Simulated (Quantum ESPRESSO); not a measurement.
# The (001) face of hcp Tl (6-atom slab): surface electronic structure, part 3 of 7

How far below the vacuum do the levels of the (001) face of hcp Tl (6-atom slab) lie, and where along the normal do they sit? Spin–orbit coupling is left out of the bands unless a step names it.

Quantum ESPRESSO 7.5; DFT, PBEsol, plane waves, ultrasoft GBRV pseudopotentials, scalar-relativistic.

So far. Step 2 (The crystal that the slab is cut from: self-consistent …): The run ends at a pressure of -1.67 GPa.

### 4. Projected DOS and spectra

projwfc.x splits the states by atom and shell, which the spectra need, since each shell has its own cross section.

projwfc.in reads:

```
&projwfc
  prefix = 'pes'
  outdir = './tmp'
  filpdos = 'pes'
  ngauss = 0
  degauss = 0.00735
  DeltaE = 0.05
  Emin = -19.43
  Emax = 22.57
/
```

Command:

```console
> OMP_NUM_THREADS=1 mpirun -n 4 projwfc.x -nk 4 -in projwfc.in > projwfc.out
```

What it wrote:

```text
[banner, memory and clock lines left out]
Program PROJWFC v.7.5 starts

          URL

     ./tmp/pes.save/

     IMPORTANT: XC functional enforced from input :
     Exchange-correlation= PBESOL
                           (   1   4  10   8   0   0   0)
     Any further DFT definition will be discarded
     Please, verify this is what you really want

     G-vector sticks info

     Check: negative core charge=   -0.000007

     negative rho (up, down):  1.049E-01 0.000E+00

     Gaussian broadening (read from input): ngauss,degauss=   0    0.007350

     Calling projwave ....

  Problem Sizes
  natomwfc =           18
  nbnd     =           25
  nkstot   =          222
  npwx     =         1689
  nkb      =           36

     Atomic states used for projection
     (read from pseudopotential files):

     state #   1: atom   1 (Tl ), wfc  1 (l=2 m= 1)
     state #   2: atom   1 (Tl ), wfc  1 (l=2 m= 2)
     state #   3: atom   1 (Tl ), wfc  1 (l=2 m= 3)
     state #   4: atom   1 (Tl ), wfc  1 (l=2 m= 4)
     state #   5: atom   1 (Tl ), wfc  1 (l=2 m= 5)
     state #   6: atom   1 (Tl ), wfc  2 (l=0 m= 1)
     state #   7: atom   1 (Tl ), wfc  3 (l=1 m= 1)
     state #   8: atom   1 (Tl ), wfc  3 (l=1 m= 2)
     state #   9: atom   1 (Tl ), wfc  3 (l=1 m= 3)
     state #  10: atom   2 (Tl ), wfc  1 (l=2 m= 1)
     state #  11: atom   2 (Tl ), wfc  1 (l=2 m= 2)
     state #  12: atom   2 (Tl ), wfc  1 (l=2 m= 3)
     state #  13: atom   2 (Tl ), wfc  1 (l=2 m= 4)
     state #  14: atom   2 (Tl ), wfc  1 (l=2 m= 5)
     state #  15: atom   2 (Tl ), wfc  2 (l=0 m= 1)
     state #  16: atom   2 (Tl ), wfc  3 (l=1 m= 1)
     state #  17: atom   2 (Tl ), wfc  3 (l=1 m= 2)
     state #  18: atom   2 (Tl ), wfc  3 (l=1 m= 3)

 k =   0.0000000000  0.0000000000  0.0000000000
==== e(   1) =    -1.18782 eV ====
     psi = 0.481*[#   1]+0.481*[#  10]+0.019*[#   6]+0.019*[#  15]
    |psi|^2 = 1.000
==== e(   2) =    -0.95423 eV ====
     psi = 0.500*[#   1]+0.500*[#  10]
    |psi|^2 = 1.000
==== e(   3) =    -0.93301 eV ====
     psi = 0.250*[#   4]+0.250*[#   5]+0.250*[#  13]+0.250*[#  14]
    |psi|^2 = 1.000
==== e(   4) =    -0.93301 eV ====
     psi = 0.250*[#   4]+0.250*[#   5]+0.250*[#  13]+0.250*[#  14]
    |psi|^2 = 1.000
==== e(   5) =    -0.87940 eV ====
     psi = 0.250*[#   4]+0.250*[#   5]+0.250*[#  13]+0.250*[#  14]
    |psi|^2 = 1.000
==== e(   6) =    -0.87940 eV ====
     psi = 0.250*[#   4]+0.250*[#   5]+0.250*[#  13]+0.250*[#  14]
    |psi|^2 = 1.000
==== e(   7) =    -0.81584 eV ====
     psi = 0.250*[#   2]+0.250*[#   3]+0.250*[#  11]+0.250*[#  12]
    |psi|^2 = 1.000
==== e(   8) =    -0.81584 eV ====
     psi = 0.250*[#   2]+0.250*[#   3]+0.250*[#  11]+0.250*[#  12]
    |psi|^2 = 1.000
==== e(   9) =    -0.47407 eV ====
     psi = 0.250*[#   2]+0.250*[#   3]+0.250*[#  11]+0.250*[#  12]
    |psi|^2 = 1.000
==== e(  10) =    -0.47407 eV ====
     psi = 0.250*[#   2]+0.250*[#   3]+0.250*[#  11]+0.250*[#  12]
    |psi|^2 = 1.000
==== e(  11) =     0.49074 eV ====
     psi = 0.500*[#   6]+0.500*[#  15]
    |psi|^2 = 1.000
==== e(  12) =     5.44701 eV ====
     psi = 0.479*[#   6]+0.479*[#  15]+0.019*[#   1]+0.019*[#  10]
    |psi|^2 = 0.997
==== e(  13) =     7.68946 eV ====
     psi = 0.500*[#   7]+0.500*[#  16]
    |psi|^2 = 0.999
==== e(  14) =    18.53122 eV ====
     psi = 0.241*[#   8]+0.241*[#   9]+0.241*[#  17]+0.241*[#  18]
    |psi|^2 = 0.965
==== e(  15) =    18.53122 eV ====
     psi = 0.241*[#   8]+0.241*[#   9]+0.241*[#  17]+0.241*[#  18]
    |psi|^2 = 0.965
==== e(  16) =    20.61383 eV ====
     psi = 0.224*[#   8]+0.224*[#   9]+0.224*[#  17]+0.224*[#  18]
    |psi|^2 = 0.897
[...]
psi = 0.224*[#   8]+0.224*[#   9]+0.224*[#  17]+0.224*[#  18]
[...]
psi = 0.417*[#   7]+0.417*[#  16]
[...]
psi = 0.077*[#   7]+0.077*[#  16]
[...]
psi = 0.024*[#   8]+0.024*[#   9]+0.024*[#  17]+0.024*[#  18]
[...]
psi = 0.024*[#   8]+0.024*[#   9]+0.024*[#  17]+0.024*[#  18]
[...]
k =   0.0000000000  0.0000000000  0.0625520362
[...]
psi = 0.500*[#   1]+0.500*[#  10]
[...]
psi = 0.228*[#   4]+0.228*[#   5]+0.228*[#  13]+0.228*[#  14]+0.022*[#   2]
          +0.022*[#   3]+0.022*[#  11]+0.022*[#  12]
[...]
psi = 0.228*[#   4]+0.228*[#   5]+0.228*[#  13]+0.228*[#  14]+0.022*[#   2]
          +0.022*[#   3]+0.022*[#  11]+0.022*[#  12]
[...]
psi = 0.247*[#   4]+0.247*[#   5]+0.247*[#  13]+0.247*[#  14]+0.003*[#   2]
          +0.003*[#   3]+0.003*[#  11]+0.003*[#  12]
[...]
psi = 0.247*[#   4]+0.247*[#   5]+0.247*[#  13]+0.247*[#  14]+0.003*[#   2]
          +0.003*[#   3]+0.003*[#  11]+0.003*[#  12]
[...]
psi = 0.228*[#   2]+0.228*[#   3]+0.228*[#  11]+0.228*[#  12]+0.022*[#   4]
          +0.022*[#   5]+0.022*[#  13]+0.022*[#  14]
[...]
psi = 0.228*[#   2]+0.228*[#   3]+0.228*[#  11]+0.228*[#  12]+0.022*[#   4]
          +0.022*[#   5]+0.022*[#  13]+0.022*[#  14]
[...]
psi = 0.247*[#   2]+0.247*[#   3]+0.247*[#  11]+0.247*[#  12]+0.003*[#   4]
          +0.003*[#   5]+0.003*[#  13]+0.003*[#  14]
[...]
psi = 0.247*[#   2]+0.247*[#   3]+0.247*[#  11]+0.247*[#  12]+0.003*[#   4]
          +0.003*[#   5]+0.003*[#  13]+0.003*[#  14]
[...]
psi = 0.386*[#   6]+0.386*[#  15]+0.096*[#   7]+0.096*[#  16]+0.017*[#   1]
          +0.017*[#  10]
[...]
psi = 0.403*[#   7]+0.403*[#  16]+0.093*[#   6]+0.093*[#  15]+0.002*[#   1]
          +0.002*[#  10]
[...]
psi = 0.001*[#   6]+0.001*[#  15]
[...]
k =   0.0000000000  0.0000000000  0.1251040724
[...]
psi = 0.482*[#   1]+0.482*[#  10]+0.017*[#   6]+0.017*[#  15]+0.001*[#   7]
          +0.001*[#  16]
[...]
psi = 0.208*[#   4]+0.208*[#   5]+0.208*[#  13]+0.208*[#  14]+0.042*[#   2]
          +0.042*[#   3]+0.042*[#  11]+0.042*[#  12]
[...]
psi = 0.208*[#   4]+0.208*[#   5]+0.208*[#  13]+0.208*[#  14]+0.042*[#   2]
          +0.042*[#   3]+0.042*[#  11]+0.042*[#  12]
[...]
psi = 0.499*[#   1]+0.499*[#  10]
[...]
psi = 0.239*[#   4]+0.239*[#   5]+0.239*[#  13]+0.239*[#  14]+0.011*[#   2]
          +0.011*[#   3]+0.011*[#  11]+0.011*[#  12]
[...]
psi = 0.239*[#   4]+0.239*[#   5]+0.239*[#  13]+0.239*[#  14]+0.011*[#   2]
[...]
psi = 0.012*[#   7]+0.012*[#  16]
[...]
k =   0.0000000000  0.1283000598  0.0625520362
[...]
+0.001*[#  17]+0.001*[#  18]
[...]
+0.002*[#   6]+0.002*[#  15]
[...]
k =   0.0000000000  0.1283000598  0.1251040724
[...]
+0.002*[#   6]+0.002*[#  15]
[...]
+0.001*[#   6]+0.001*[#  15]
[...]
+0.001*[#  11]+0.001*[#  12]
[...]
k =   0.0000000000  0.1283000598  0.1876561086
[...]
+0.002*[#   6]+0.002*[#  15]
[...]
+0.003*[#   6]+0.003*[#  15]
[...]
+0.003*[#   1]+0.003*[#  10]+0.001*[#   6]+0.001*[#  15]
[...]
+0.002*[#  11]+0.002*[#  12]
[...]
+0.001*[#   2]+0.001*[#   3]+0.001*[#  11]+0.001*[#  12]
[...]
psi = 0.001*[#   6]+0.001*[#  15]
[...]
+0.006*[#   6]+0.006*[#  15]
[...]
+0.003*[#   6]+0.003*[#  15]+0.002*[#   7]+0.002*[#  16]
[...]
+0.003*[#   7]+0.003*[#  16]+0.002*[#   6]+0.002*[#  15]
[...]
+0.002*[#   2]+0.002*[#   3]+0.002*[#  11]+0.002*[#  12]
[...]
+0.002*[#   2]+0.002*[#   3]+0.002*[#  11]+0.002*[#  12]
[...]
+0.003*[#   6]+0.003*[#   7]+0.003*[#  15]+0.003*[#  16]
[...]
+0.003*[#   6]+0.003*[#   7]+0.003*[#  15]+0.003*[#  16]
[...]
+0.002*[#   2]+0.002*[#   3]+0.002*[#  11]+0.002*[#  12]
[...]
+0.002*[#   2]+0.002*[#   3]+0.002*[#  11]+0.002*[#  12]
[...]
psi = 0.406*[#   7]+0.406*[#  16]
[...]
psi = 0.076*[#   7]+0.076*[#  16]
[...]
psi = 0.007*[#   7]+0.007*[#  16]
[...]
k =   0.0000000000  0.1924500898  0.0625520362
[...]
+0.001*[#  13]+0.001*[#  14]+0.001*[#   1]+0.001*[#  10]
[...]
k =   0.0000000000  0.1924500898  0.1251040724
[...]
+0.004*[#   7]+0.004*[#  16]+0.002*[#   6]+0.002*[#  15]
[...]
+0.002*[#   2]+0.002*[#   3]+0.002*[#  11]+0.002*[#  12]
[...]
psi = 0.005*[#   8]+0.005*[#   9]+0.005*[#  17]+0.005*[#  18]
[...]
k =   0.0000000000  0.1924500898  0.1876561086
[...]
+0.004*[#   7]+0.004*[#  16]+0.003*[#   6]+0.003*[#  15]
[...]
psi = 0.242*[#   8]+0.242*[#   9]+0.242*[#  17]+0.242*[#  18]
[...]
psi = 0.238*[#   8]+0.238*[#   9]+0.238*[#  17]+0.238*[#  18]
[...]
psi = 0.004*[#   8]+0.004*[#   9]+0.004*[#  17]+0.004*[#  18]
[...]
psi = 0.007*[#   8]+0.007*[#   9]+0.007*[#  17]+0.007*[#  18]
[...]
k =   0.0000000000  0.1924500898  0.2502081448
[...]
+0.043*[#   9
[... cut ...]
[...]
k =   0.2222222222  0.5773502693 -0.3127601810
[...]
+0.154*[#  10]+0.006*[#   6]+0.006*[#  15]
[...]
+0.042*[#   5]+0.042*[#  13]+0.042*[#  14]
[...]
+0.042*[#   5]+0.042*[#  13]+0.042*[#  14]
[...]
+0.071*[#  18]+0.002*[#   6]+0.002*[#  15]
[...]
+0.071*[#  18]+0.002*[#   6]+0.002*[#  15]
[...]
psi = 0.001*[#   8]+0.001*[#   9]+0.001*[#  17]+0.001*[#  18]
[...]
k =   0.2777777778  0.4811252244  0.0000000000
[...]
psi = 0.250*[#   2]+0.250*[#   3]+0.250*[#  11]+0.250*[#  12]
[...]
psi = 0.250*[#   2]+0.250*[#   3]+0.250*[#  11]+0.250*[#  12]
[...]
psi = 0.002*[#   7]+0.002*[#  16]
[...]
psi = 0.010*[#   7]+0.010*[#  16]
[...]
k =   0.2777777778  0.4811252244  0.0625520362
[...]
+0.001*[#   8]+0.001*[#   9]+0.001*[#  17]+0.001*[#  18]
[...]
+0.002*[#  15]
[...]
+0.001*[#   8]+0.001*[#   9]+0.001*[#  17]+0.001*[#  18]
[...]
+0.004*[#   1]+0.004*[#  10]+0.002*[#   7]+0.002*[#  16]
[...]
+0.023*[#  18]+0.001*[#   7]+0.001*[#  16]
[...]
+0.001*[#   4]+0.001*[#   5]+0.001*[#  13]+0.001*[#  14]
[...]
+0.002*[#  11]+0.002*[#  12]
[...]
+0.001*[#  13]+0.001*[#  14]
[...]
+0.001*[#  13]+0.001*[#  14]
[...]
+0.001*[#  11]+0.001*[#  12]
[...]
+0.003*[#  16]
[...]
+0.001*[#  15]
[...]
+0.002*[#  15]
[...]
psi = 0.009*[#   7]+0.009*[#  16]
[...]
psi = 0.002*[#   7]+0.002*[#  16]
[...]
psi = 0.002*[#   7]+0.002*[#  16]
[...]
k =   0.2777777778  0.4811252244  0.1251040724
[...]
+0.002*[#  18]
[...]
+0.002*[#   8]+0.002*[#   9]+0.002*[#  17]+0.002*[#  18]
[...]
+0.001*[#  16]
[...]
+0.001*[#   8]+0.001*[#   9]+0.001*[#  17]+0.001*[#  18]
[...]
+0.001*[#  15]
[...]
+0.113*[#  14]+0.026*[#   2]+0.026*[#   3]+0.026*[#  11]+0.026*[#  12]

[...]
+0.078*[#  18]+0.009*[#   7]+0.009*[#  16]+0.004*[#   4]+0.004*[#   5]
          +0.004*[#  13]+0.004*[#  14]+0.003*[#   1]+0.003*[#  10]
[...]
+0.013*[#  18]+0.005*[#   7]+0.005*[#  16]+0.001*[#   2]+0.001*[#   3]
          +0.001*[#  11]+0.001*[#  12]
[...]
psi = 0.178*[#   8]+0.178*[#   9]+0.178*[#  17]+0.178*[#  18]+0.134*[#   7]
          +0.134*[#  16]+0.003*[#   6]+0.003*[#  15]+0.002*[#   1]+0.002*[#  10]
          +0.002*[#   4]+0.002*[#   5]+0.002*[#  13]+0.002*[#  14]
    |psi|^2 = 0.999
==== e(  14) =    10.01175 eV ====
     psi = 0.208*[#   8]+0.208*[#   9]+0.208*[#  17]+0.208*[#  18]+0.073*[#   6]
          +0.073*[#  15]+0.002*[#   7]+0.002*[#  16]+0.002*[#   4]+0.002*[#   5]
          +0.002*[#  13]+0.002*[#  14]
    |psi|^2 = 0.996
==== e(  15) =    12.12780 eV ====
     psi = 0.142*[#   8]+0.142*[#   9]+0.142*[#  17]+0.142*[#  18]+0.118*[#   7]
          +0.118*[#  16]+0.085*[#   6]+0.085*[#  15]+0.002*[#   4]+0.002*[#   5]
          +0.002*[#  13]+0.002*[#  14]
    |psi|^2 = 0.983
==== e(  16) =    13.27842 eV ====
     psi = 0.184*[#   8]+0.184*[#   9]+0.184*[#  17]+0.184*[#  18]+0.118*[#   7]
          +0.118*[#  16]+0.001*[#   4]+0.001*[#   5]+0.001*[#  13]+0.001*[#  14]

    |psi|^2 = 0.980
==== e(  17) =    14.34929 eV ====
     psi = 0.226*[#   7]+0.226*[#  16]+0.106*[#   8]+0.106*[#   9]+0.106*[#  17]
          +0.106*[#  18]+0.026*[#   6]+0.026*[#  15]+0.001*[#   2]+0.001*[#   3]
          +0.001*[#  11]+0.001*[#  12]
    |psi|^2 = 0.937
==== e(  18) =    16.55184 eV ====
     psi = 0.345*[#   7]+0.345*[#  16]+0.059*[#   8]+0.059*[#   9]+0.059*[#  17]
          +0.059*[#  18]+0.011*[#   6]+0.011*[#  15]
    |psi|^2 = 0.952
==== e(  19) =    18.63393 eV ====
     psi = 0.009*[#   8]+0.009*[#   9]+0.009*[#  17]+0.009*[#  18]+0.005*[#   7]
          +0.005*[#  16]+0.001*[#   6]+0.001*[#  15]
    |psi|^2 = 0.049
==== e(  20) =    24.09303 eV ====
     psi = 0.011*[#   7]+0.011*[#  16]
    |psi|^2 = 0.024
==== e(  21) =    24.90628 eV ====
     psi = 0.003*[#   8]+0.003*[#   9]+0.003*[#  17]+0.003*[#  18]+0.001*[#   7]
          +0.001*[#  16]
    |psi|^2 =
```

The job ended after 6 s (4 MPI ranks of Intel Xeon at 2.50GHz (Skylake/Cascade Lake), shared host).

Numbers from this step:

```
zero of energy                                 : Fermi level
share of occupied states in no projected shell : 0.0016 of the occupied states in the window
DOS at the Fermi level                         : 0.8965 states/eV/cell
```

The DOS has structure finer than the step of the table below, so its rows give means over 1 eV, whole bins alone (the curve runs from -12.1 to 12.0 eV). Peaks (eV: height): total -11.5: 26.4; Tl 5d -11.5: 26.1; Tl 6p 4.5: 1.26, 5.1: 1.43, 6.2: 1.41, 7.1: 1.27; Tl 6s -4.9: 0.667, -4.2: 1.34, 0.6: 0.291, 1.8: 0.307.

Table of DOS by E, zero at the Fermi level; means over each step; values in states/eV/cell:

```
E (eV)   total    Tl 5d   Tl 6p    Tl 6s
   -11    13.1     13.1  0.0522   0.0201
   -10  0.0934   4.5e-4  0.0241   0.0688
    -9   0.312  0.00518   0.133    0.174
    -8   0.455   0.0116   0.214    0.229
    -7   0.561   0.0157   0.250    0.295
    -6   0.783   0.0217   0.280    0.481
    -5   0.880   0.0198   0.206    0.652
    -4   0.913   0.0119   0.120    0.780
    -3  0.0187   5.0e-5  0.0173  0.00133
    -2   0.432  0.00296   0.388   0.0392
    -1    1.10   0.0103   0.913    0.171
     0   0.860  0.00691   0.658    0.185
     1   0.973  0.00760   0.759    0.192
     2    1.06  0.00754   0.846    0.185
     3    1.05  0.00633   0.870    0.135
     4    1.25  0.00581    1.08    0.102
     5    1.27  0.00449    1.08   0.0878
     6    1.26  0.00302    1.08   0.0547
     7    1.38  0.00192    1.14   0.0404
     8    1.01   8.7e-4   0.709   0.0211
     9    1.29   5.0e-4   0.412   0.0102
    10    1.58   2.9e-4   0.318  0.00645
    11    1.34   1.6e-4   0.115  0.00430
```

Maxima picked by a test of local sharpness, so broad peaks and shoulders can be missing; peaks within 0.45 eV of a curve's cut are left out. Valence peaks, by row:

```
photon energy (eV)  binding energy (eV)  height (% of the maximum within 13 eV)  main shell  its share (%)
              21.2                5.673                                   43.26       Tl 6p          58.37
              21.2                4.323                                   49.23       Tl 6s          61.17
              21.2               0.9728                                     100       Tl 6p          93.57
                60                11.37                                     100       Tl 5d          99.99
               250                11.37                                     100       Tl 5d          99.74
              1487                11.37                                     100       Tl 5d          99.92
              5415                11.37                                     100       Tl 5d          99.84
```

Recipe: projected DOS times atomic cross section and asymmetry factor (linear light, 54.7° from the polarisation), occupied states only, Fermi edge at 20 K, a Lorentzian width of 0.2 eV growing by 0.05 eV per eV of binding energy, and a resolution of 0.15 eV. Curves are cut 10 eV under the photon energy, above any shell that the free atom's threshold puts out of reach, or at the lower edge of the window: 10.2 eV at 21.2 eV, 12.2 eV at 60 eV, 12.2 eV at 250 eV, 12.2 eV at 1486.7 eV and 12.2 eV at 5414.7 eV. Matrix elements of the solid and inelastic losses aren't modelled, nor non-dipole terms, which matter above 3 keV.

Share of each shell in the spectrum's area (%), by photon energy:

```
shell  21.2 eV  60 eV  250 eV  1486.7 eV  5414.7 eV
Tl 5d      0.0   99.5    90.1       96.8       93.7
Tl 6s     26.3    0.1     7.2        2.2        4.4
Tl 6p     73.7    0.3     2.6        1.0        1.9
```

At the Fermi level the DOS is 0.90 states/eV a cell, and on the broadened curves Tl 6p holds 74 % of the total there.

(Part 3 of 7 ends here.)

[Logs are printed without paths, hosts, clocks, repeated set-up lines and the standing remarks that a program may print on its own settings, such as how far it seeks lower states.]

[Hosts, paths, dates, database ids (printed as entryN), source tags and the programs' standing remarks are cut or masked in the printed files.]

[Maps of the electrostatic potential energy from the unnamed code leave out the sawtooth potential of an applied field or a dipole correction, so their vacuum need not be flat; work functions include it.]
